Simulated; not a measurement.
# Be_H (site 2) (−1) in a 72-atom cell of BeH2 (Ibam), part 2 of 2

How does the lattice of BeH2 (Ibam) respond to Be_H (site 2) at charge −1, and which states lie at the filling edge? The model is a cell of 72 host atoms with 1 H taken out and 1 Be put in.

Plane-wave PAW DFT, PBEsol; relaxation and single points of a defect supercell at fixed charge in a uniform background.

So far: The structure; Geometry, PBEsol.

## Step 2: Geometry, PBEsol (continued)

Level of this step: plane-wave PAW DFT, PBEsol; relaxation of all atoms of a defect supercell at fixed charge in a uniform background.

The steps of the relaxation (22 of 27):

```tsv
step	energy less that of the first step (eV)	largest force component (eV/Å)
1	0.0000	11.0602
2	-4.1743	5.1402
3	-6.3682	1.5621
5	-7.0120	0.1493
6	-7.0514	0.1910
7	-7.1621	0.4791
8	-7.3595	0.2615
10	-7.5396	0.3726
11	-7.5964	0.1718
12	-7.6084	0.0958
13	-7.6116	0.0234
15	-7.6134	0.0403
16	-7.6158	0.0720
17	-7.6212	0.2434
18	-7.6319	0.1692
20	-7.7326	0.1763
21	-7.7445	0.2548
22	-7.7785	0.1125
23	-7.7299	0.3164
25	-7.7713	0.2321
26	-7.7928	0.0300
27	-7.7933	0.0197
```

Relaxation steps 14, 23, 25 were tried and not accepted.

The atoms that moved most (Å, from the sites as typed, ahead of the random displacement, the mean shift of all atoms taken out):

```tsv
atom	dx	dy	dz	length
Be55	0.176	1.023	0.237	1.065
H64	0.886	-0.242	-0.447	1.022
H60	-0.421	-0.351	0.262	0.608
H58	0.269	-0.315	0.260	0.489
Be4	-0.310	-0.251	-0.090	0.409
H39	0.003	-0.313	0.182	0.362
Be12	0.061	-0.190	0.232	0.306
H30	0.055	0.176	0.235	0.299
```

The largest force component ends at 0.0197 eV/Å, within the tolerance of 0.02 eV/Å. The energy fell by 7.79 eV, counted from the randomly displaced start.

Neighbours of Be55 at the end:

```tsv
atom	distance (Å)
H64	1.391
H39	1.601
Be12	1.934
Be23	2.051
Be4	2.149
Be14	2.209
Be7	2.347
H32	2.368
H33	2.383
Be21	2.409
```

## Step 3: Levels and charges at this geometry

Defect states can disperse in a cell of this size, so the energy is taken again at a 2×2×2 shifted mesh, on the relaxed structure. This run also reports how far each state near the gap is spread.

The sampling is now a 2×2×2 shifted mesh.

qm1.point/input.yaml

```yaml
crystal:
  checkpoint: "../qm1.relax.run"
  host: checkpoint
total_charge: -1
basis:
  ecutwfc: 420
  xc_grid: 2
hamiltonian:
  xc: pbesol
kpoints:
  mp_grid: { grid: [2, 2, 2], shift: [0.5, 0.5, 0.5] }
scf:
  occupations: { method: fermi_dirac, width: 0.01 }
  max_iter: 80
output:
  forces: true
  eigenvalues: true
  charged_corrections:
    epsilon: [3.63, 3.74, 3.59]
    static_epsilon: [4.37, 5.16, 5.26]
    defect_position: [0.53931, 0.46069, 0.280419]
  eigenstates: { localisation: true }
  populations: true
  band_densities: [{ bands: [v1, v1] }, { bands: [c1, c1] }]
  write_density: true
  write_potential: true
  volumetric_format: npy
checkpoint:
  read: "../qm1.relax.run"
  write: "../qm1.point.run"
  compress: false
  write_wavefunctions: false
  write_every: 100000
```

Started as:

```bash
$ dft run input.yaml --threads 4 --pin off --max-ram 7536MiB --backend cpu --events-out ev --progress --plain --runs-dir out
```

Numbers of over 12 decimals in the logs are rounded to 6 here.

Log:

```text
[...]
crystal.checkpoint: the structure is that of <dir>, a `relax` run, at its step 27: its result, under pbesol at a charge of -1 e; 72 atoms read, 0 with a starting moment; crystal.structure_sha256 for this input is
[...]
Crystal: 72 atoms, lattice volume = 527.207 Å³
Basis set: ecut = 420 eV, 10305 PW (Γ), exchange–correlation on 160×120×144 points (8 copies of the dense FFT grid, shifted against one another)
Bands: 121, of which v1, the nominal top of the filled ones, is band 49 counted from 1 (48 counted from 0)
Symmetry: 1 space group operations
[...]
k-points: 4 of 8 (time reversal used)
[...]
iter 1 solved again at ethr=8.89e-6 eV; its pass at ethr=3.10e-3 eV (dr2=8.71e-3 eV) is discarded
[...]
SCF iter   6: F=-2991.032671 eV  HF=-2991.032671 eV  |F-HF|=7.62e-9  |Δ(HF+E_count)|=   1.27e-7  Δρ=1.24e-6  dr2=1.51e-8  ethr=1.02e-10  ⟨swp⟩=10.8  Hψ=2053  notcnv=0
SCF 1 converged in 6 iterations: F = -2991.032671 eV  dr2 = 1.51e-8
[...]
SCF converged after 6 iterations
Free energy (F): -2991.032671 eV
[...]
Internal energy: -2991.032671 eV  (E = F + TS)
E sigma→0 (E₀):  -2991.032671 eV
Fermi energy:    3.334714 eV
[...]
--- Forces (eV/Å), atoms counted from 1 ---
  atom   1  Be     0.00009845     0.00599968    -0.02129050
  atom   2  Be    -0.01056749    -0.01569865     0.01680871
  [... 11 atoms left out ...]
  atom  14  Be     0.02718652     0.18211061     0.01317835
  [... 6 atoms left out ...]
  atom  21  Be    -0.07288053     0.00163752    -0.03389069
  [... 1 atom left out ...]
  atom  23  Be    -0.02367061    -0.01017079    -0.03020953
  [... 15 atoms left out ...]
  atom  39  H      0.02851298     0.05354809     0.00034397
  [... 1 atom left out ...]
  atom  41  H      0.01290175     0.01079046     0.00664611
  [... 1 atom left out ...]
  atom  43  H      0.00712936    -0.03054704    -0.00549922
  [... 11 atoms left out ...]
  atom  55  Be    -0.03409431     0.00662003     0.04903852
  [... 8 atoms left out ...]
  atom  64  H      0.05264925    -0.02511948    -0.00264712
  [... 1 atom left out ...]
  atom  66  H     -0.01699774    -0.04660278     0.00027525
  [... 3 atoms left out ...]
  atom  70  H      0.01203323    -0.05103206     0.00950368
  [... 2 atoms left out ...]
  max |Σ_I F_I| component: 4.18e-5 eV/Å
[...]
F Makov-Payne    = n/a  (the rows are of the electrons' constant alone; dft place-levels tells what screens the charge)
[...]
--- Band table (eV) ---
[...]
[... further k-points left out ...]
--- Löwdin populations: 72 sites ---
  site symbol       q [e]
     0     Be      0.5970
     1     Be      0.5755
  [... 11 atoms left out ...]
    13     Be      0.8329
  [... 6 atoms left out ...]
    20     Be      0.6214
  [... 1 atom left out ...]
    22     Be      0.7850
  [... 15 atoms left out ...]
    38      H      1.6136
  [... 1 atom left out ...]
    40      H      1.5970
  [... 1 atom left out ...]
    42      H      1.5723
  [... 11 atoms left out ...]
    54     Be      1.0518
  [... 8 atoms left out ...]
    63      H      1.5577
  [... 1 atom left out ...]
    65      H      1.5936
  [... 3 atoms left out ...]
    69      H      1.5801
  [... 2 atoms left out ...]
  spilling = 0.074486 (of n_electrons = 98.000000)
--- Band densities, each state counted as filled ---
  window                                       electrons  max residual (eV)  cut levels
  bands: [v1, v1]                               2.000000             1.8e-9           0
  bands: [c1, c1]                               2.000000             1.9e-4           0
```

It took 17 s on 4 threads of Arm Neoverse V1, shared host; peak memory 1.5 GiB; 65 s of CPU time.

Reading the cycles: dr2 is the Hartree energy of the density residual (eV), the measure of convergence; HF is the Harris–Foulkes estimate of the energy, which meets the free energy F at convergence.

Under PBEsol at a 2×2×2 shifted mesh the largest force component on this structure is 0.19 eV/Å, so it isn't at rest in these settings.

From eigenstates.tsv, first k-point; energies on the run's zero. The participation number counts the atoms that a state is spread over, of 72; bands count from 0.

```tsv
spin	band	energy (eV)	occupation	participation	largest share on	share
both	43	-1.381	2.00	40.8	H53	0.07
both	44	-1.180	2.00	32.6	H48	0.10
both	45	-1.080	2.00	30.7	H43	0.11
both	46	-0.674	2.00	17.6	H64	0.18
both	47	0.560	2.00	10.9	Be55	0.21
both	48	2.050	2.00	16.0	Be55	0.16
both	49	4.418	0.00	38.7	Be55	0.07
both	50	4.603	0.00	52.4	Be55	0.05
both	51	4.748	0.00	61.2	Be12	0.03
both	52	4.856	0.00	57.8	H50	0.03
both	53	5.014	0.00	65.4	Be18	0.03
```

Under PBEsol at the first k-point of a 2×2×2 shifted mesh, the highest filled state is spread over 16 of 72 atoms, and the lowest empty one, 2.37 eV above it, is spread over 39 of 72 atoms.

Löwdin populations of the atoms near the centre, and their excess over far atoms of the same element, which can also hold differences between inequivalent host sites (the log counts sites from 0):

```tsv
atom	distance from the centre (Å)	electrons	excess
Be55	1.07	1.052	0.473
Be14	1.25	0.833	0.254
Be23	1.67	0.785	0.206
H66	2.20	1.594	0.005
H70	2.20	1.580	-0.009
H39	2.28	1.614	0.025
H41	2.34	1.597	0.008
H43	2.39	1.572	-0.017
```

Smooth density of the highest filled band in the ac plane at fractional y = 0.461, through the centre, with atoms of Be and H within 0.45 Å of it.

Ten steps, logarithmic in the rise over the least value, from '0' (0.00 × 1e-2 Å⁻³) to '9' (9.97 × 1e-2 Å⁻³), each cell a mean:
```
222222210000000000000000012334443
211112221000000000000000001233443
210001221000000000000000000112222
100000122100011100000000000001111
232001223211112210111110000000001
244211233321111221011221100110001
234321233332000122101122110111001
123321122332001111110011110011100
001221111221012333210000000000000
000111000000134555531000000000000
000000000001345677765200000000000
000000000012457788897520000000000
000000000023567899999741000000000
000000000023567899989852000000000
000000000013467899976541011000000
000000000012467889865433332110011
100000000012356788865666654311011
110001100011235678764678776431111
211000100000123467764467887642111
110000000000001245664246777642101
000000000000000013444213456542000
110000000000000000123210122210000
111111000000000000001111000123211
222222100000000000000001112334432
```
Columns run along a (11.6 Å), rows up along c (9.6 Å). Atoms in or near the plane, at fractional coordinates: Be at (0.03, 0.64), Be at (0.60, 0.73), Be at (0.97, 0.36), H at (0.66, 0.75), H at (0.85, 0.75), H at (0.96, 0.22), H at (0.05, 0.77), Be at (0.59, 0.35), H at (0.15, 0.26), H at (0.60, 0.47), H at (0.23, 0.86), H at (0.35, 0.26).

Smooth density of the lowest empty band in the ac plane at fractional y = 0.461, through the centre, with atoms of Be and H within 0.45 Å of it.

Ten steps, logarithmic in the rise over the least value, from '0' (0.04 × 1e-2 Å⁻³) to '9' (4.56 × 1e-2 Å⁻³), each cell a mean:
```
665420011122222100023444444566777
665432122222333321001122333455677
554433343222344443100011112234555
333223455432345554321111110112233
232112345443345565432222221111110
466421234443334555432222333332112
467642122333223344322222233333212
356764211111222222112210123322221
235665320000011233222221012221122
344665421011221134554432101111112
344565431012343225777543211111111
134555432012455533788764322111111
222455542101356663589976432222222
322245554200245676458986533222223
443224565421124577754665433222233
355313566653233356776432222222222
345531357776345444567764322222222
245553146777645665446776654322222
234554214667645777653566665432232
323444312455533578875445565532233
432333320234430367887643333322234
543223221012220036777764321234445
555311221101111003566665444556655
665410111111111001245555545567776
```
Columns run along a (11.6 Å), rows up along c (9.6 Å). Atoms in or near the plane, at fractional coordinates: Be at (0.03, 0.64), Be at (0.60, 0.73), Be at (0.97, 0.36), H at (0.66, 0.75), H at (0.85, 0.75), H at (0.96, 0.22), H at (0.05, 0.77), Be at (0.59, 0.35), H at (0.15, 0.26), H at (0.60, 0.47), H at (0.23, 0.86), H at (0.35, 0.26).

Valence density in the ac plane at fractional y = 0.461, through the centre, with atoms of Be and H within 0.45 Å of it. It is the smooth field of the valence electrons, not physical close to the nuclei.

Ten steps, logarithmic in the rise over the least value, from '0' (0.0 e/Å³) to '9' (1.3 e/Å³), each cell a mean:
```
334677642001344321011221111245554
434578864211345543211111111123455
543468986422345554433222222223456
775446887532345555555543344443456
898534567642346665567775456775456
799853345543246776567898656898656
688864223443224677656899866799876
567764212344322466665678876678876
545654211234322345555456666566776
555554210123333334544333455555555
455554310012334445655432234556554
445554320011234456777532112456664
433454431111234556789863100246776
544444433222234556689975300135677
655544444443334566567876420013567
656665545566544566645666531013456
656777655678765566665566542113566
765678865578976566666665543223567
876567876457887656666655555433468
887545676444676555555555566543357
777643444432344444455444567765445
566643222222122233344433456776544
455654210112221111233332234677644
345665420002333200123322123456654
```
Columns run along a (11.6 Å), rows up along c (9.6 Å). Atoms in or near the plane, at fractional coordinates: Be at (0.03, 0.64), Be at (0.60, 0.73), Be at (0.97, 0.36), H at (0.66, 0.75), H at (0.85, 0.75), H at (0.96, 0.22), H at (0.05, 0.77), Be at (0.59, 0.35), H at (0.15, 0.26), H at (0.60, 0.47), H at (0.23, 0.86), H at (0.35, 0.26).

From the caveats of place-levels on the PBEsol run of this state at a 2×2×2 shifted mesh, each cut to its opening words:

- charge −1: it parts from the run at its places by a charge that spreads by about 2 Å along one vector (1.1 Å or more is wide), by its potential at epsilon [3.63, 3.74, [...]
- charge −1: its displacements don't fall off away from the defect: farther atoms stand 0.065 Å off the host's places

## Step 4: Outcome

| Item | Value |
| --- | --- |
| charge | −1 |
| total moment | none, the run has no spin polarisation |
| energy gained in the first finished relaxation of this state as set up | 7.79 eV, from the randomly displaced start |
| largest displacement from the ideal sites | 1.07 Å |
| neighbours of Be55 | H 1.39, H 1.60, Be 1.93, Be 2.05, Be 2.15, Be 2.21 Å |
| move of Be55 off its site | 1.06 Å |
| highest filled state at the first k-point | spread over 16 of 72 atoms |
| lowest empty state at the first k-point | 2.37 eV above it, spread over 39 of 72 atoms |

At charge −1 the cell relaxes by 7.79 eV from its start (a figure that depends in part on that start) in its first finished relaxation; after the last one (PBEsol) atoms stand up to 1.07 Å from the ideal sites; at the first k-point the highest filled state is spread over 16 of 72 atoms and the lowest empty one lies 2.37 eV above it. place-levels (PBEsol) holds charge −1 at 0 μB, and puts (0/−1) at 4.04 eV and (−1/−2) at 5.31 eV (with band filling) above the valence top, with a gap of 4.83 eV. The energy fell by 7.793 eV from the randomly displaced start; against the sites as typed, Be55 ends farthest off, by 1.07 Å, once the mean shift is taken out. Be55 ends 1.07 Å from where it was put, so the defect's name tells the start alone. Against a neutral run at the same places, place-levels reads the difference in charge as wide (2.01 Å where it is widest against the cell, wide from 1.13 Å); the carrier so read can be that of either run. What this leaves open: the images are only 8.0 Å apart; PBEsol makes the gap too small and tends to spread out bound carriers; force components of up to 0.19 eV/Å remain in a run at the final settings.

[Logs are printed without paths, hosts, clocks, repeated set-up lines and the standing remarks that a program may print on its own settings, such as how far it seeks lower states.]

[Hosts, paths, dates, database ids (printed as entryN), source tags and the programs' standing remarks are cut or masked in the printed files.]

[A defect's name tells the site on which it was built; relaxed atoms can leave that site.]

[For some hosts the program warned that the k-mesh of the response run may be too coarse for force constants and the static dielectric constant; such warnings are not shown here.]
